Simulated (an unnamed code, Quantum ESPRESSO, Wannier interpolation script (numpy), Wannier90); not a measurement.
# Fe in the unnamed code and in Quantum ESPRESSO with Wannier90, part 2 of 2

The same cell of Fe goes through two programs. Which numbers are robust?

unnamed code, and Quantum ESPRESSO with Wannier90; PBEsol, plane waves, spinors with spin–orbit coupling; Wannier interpolation.

So far. Step 4 (Interpolation on dense meshes): On the meshes from coarse to fine the spin Hall component z:xy at 300 K reads -234, -289 and -259 (hbar/e) S/cm. The last step changes it by about 12 %, so the sum is not converged. Step 5 (Self-consistent run, Quantum ESPRESSO): The run ends ferromagnetic, in the typed pattern.

## 9. Sums over the zone

The same sums are made on Wannier90's model.

A script takes Wannier90's subspace and gauge as they are, with no iterations of its own, and reads the exact spin matrices. Pairs of states closer than 0.02 eV are damped in the spin and orbital sums (the key broadening serves the optics alone). Meshes are rounded to multiples of the Wannier mesh, and the results are averaged over the point group, which imposes its zeros and equalities. The key l_leaves_out drops the listed p shells from the orbital operator. Vectors are given as (σ_yz, σ_zx, σ_xy). The axis is that of the majority spin, which the programs print as a positive magnetization (up less down electrons); the magnetic moment of electrons points against their spin, so papers that count along it give the other sign.

berry.in

```
seed = w
model = wannier90
reduce_mesh = true
fermi_energy = 19.47221
temperature = 300
threads = 2
electrons = 16
moments = 0.000 -0.000 2.332  0.000 -0.000 2.332
meshes = 18 18 12  36 36 24  54 54 36
outer_window = 10.36 70.62
frozen_window = 10.36 22.47
l_leaves_out = 2 5  # p shells of the metals
broadening = 0.2
plane = -0.5 -0.5 -0.0  1 0 0  0 1 0
plane_points = 61
node_window = 0.2
node_mesh = 14
```

Started as:

```console
$ python berry.py berry.in
```

Run time: 70 s. Hardware: 2 threads of Arm Neoverse V1, shared host; peak memory 0.54 GiB; 2 min of CPU time.

The model follows the run's bands within 1.5 eV of the Fermi energy to 12 meV r.m.s. and 137 meV at worst, inside the 50 and 400 meV that were set as limits.

On the meshes from coarse to fine the Hall conductivity along the spin axis at 300 K reads -1308, -1472 and -1476 S/cm. The last step changes it by under 1 %.

On the meshes from coarse to fine the spin Hall component z:xy at 300 K reads -234, -275 and -243 (hbar/e) S/cm. The last step changes it by about 13 %, so the sum is not converged.

## 10. The two chains compared

Potentials: norm-conserving in the unnamed code, norm-conserving in Quantum ESPRESSO (the same PseudoDojo files). Cutoffs 980 and 1047.6 eV, self-consistent meshes 9×9×6 and 9×9×6, smearing 0.05 and 0.05 eV.

```
                                              quantity  unnamed  Quantum ESPRESSO
          Hall conductivity along the spin axis (S/cm)    -1469             -1476
                spin Hall conductivity ((hbar/e) S/cm)     -259              -243
miss along the path near the Fermi energy, r.m.s. (eV)  0.01443            0.0122
```

The runs together. The anomalous Hall conductivity by shift of the Fermi energy, zero at the neutral filling:

```
shift of the Fermi energy (eV)  unnamed (S/cm)  Quantum ESPRESSO (S/cm)
                         -1.50           -305                     -240
                         -1.35            156                      278
                         -1.20           10.7                    -18.3
                         -1.05           -402                     -400
                         -0.95           -620                     -583
                         -0.80           -518                     -507
                         -0.65          -1059                    -1029
                         -0.50          -1302                    -1165
                         -0.35          -1104                    -1083
                         -0.20          -1187                    -1213
                         -0.05          -1695                    -1697
                          0.00          -1469                    -1476
                          0.05          -1261                    -1257
                          0.20           -961                     -978
                          0.35           -776                     -799
                          0.50           -775                     -769
                          0.65           -551                     -507
                          0.80           -442                     -430
                          0.95           -258                     -279
                          1.05           -227                     -242
                          1.20           -205                     -207
                          1.35           -451                     -500
                          1.50           -596                     -568
```

## 11. Size in conductance quanta

The volume an atom is 10.89 Å³, and its cube root, d = 2.22 Å, serves as a length scale. One conductance quantum over that length gives (e²/h)/d = 3.874×10⁻⁵ S / 2.22×10⁻⁸ cm = 1745 S/cm. The computed -1476 S/cm is -0.85 of that. For a sample with a resistivity of 50 μΩ cm (σ = 2×10⁴ S/cm, a value assumed for the example) the Hall angle would be -1476/20000 = -7.4 %.

## 12. Outcome

```yaml
hall_conductivity_along_the_spin_axis_dft: -1469 S/cm
hall_conductivity_along_the_spin_axis_quantum_espresso: -1476 S/cm
spin_hall_conductivity_dft: -259 (hbar/e) S/cm
spin_hall_conductivity_quantum_espresso: -243 (hbar/e) S/cm
```

**Reading.** The Hall conductivities, -1469 and -1476, differ by 0.47 % of the larger. The spin Hall conductivities, -259 and -243, differ by 6.2 % of the larger, which lies inside the last mesh step of the sums (32), so no difference between the programs is shown. In doubt for the unnamed code: the spin Hall value (not converged in the mesh; on the coarsest mesh the averaging over the point group removed a part that isn't small against it). A shift of the Fermi energy by ±0.1 eV moves the largest component of the unnamed-code model between -1701 and -1165 S/cm. Leaving out the off-diagonal position elements (the tight-binding limit) moves the Hall vector by 0.32 %. In doubt for Quantum ESPRESSO: the spin Hall value (not converged in the mesh; on the coarsest mesh the averaging over the point group removed a part that isn't small against it). Over the scan the two curves (xy) lie furthest apart at a shift of 1.40 eV (-606 against -757), which is 8.9 % of the larger curve's peak. Both models are summed by one script on like meshes, so this tests the states and the Wannier functions, not the sum. The spin operators differ too: projected for the unnamed code, exact for Quantum ESPRESSO. postw90, at 0 K, on coarse meshes and at the typed Fermi energy, gives a Hall vector of (0, 0, -1126) S/cm on 13×13×9 and a spin Hall component z:xy of -201 on 18×18×12; sums at 0 K on such meshes scatter, so these are rough checks. The self-consistent runs give net moments of 4.63 and 4.63 μB a cell. In the results only the spin Hall component with the spin along the moments is given; where spin–orbit splittings are small, it also hangs on the damping of close pairs (0.02 eV here). Only the intrinsic part is computed; wherever there are carriers, scattering adds side-jump and skew parts of either sign. The typed magnetic state was kept; it was not shown to be the lowest, and a real sample may order otherwise. This is not the structure that the element takes at ambient conditions.

[Logs and program files are shortened in this print: banners, set-up blocks, solver, clock and traceback lines can be left out without a mark of their own.]

[Logs are printed without paths, hosts, clocks, repeated set-up lines and the standing remarks that a program may print on its own settings, such as how far it seeks lower states.]

[Hosts, paths, dates, database ids (printed as entryN), source tags and the programs' standing remarks are cut or masked in the printed files.]

[Where a cell is said to come from a database of computed structures, the database is the Materials Project.]

[Lattice constants of own cells that a recipe calls measured were typed without a cited source.]

[This study's Quantum ESPRESSO runs used version 7.5.]
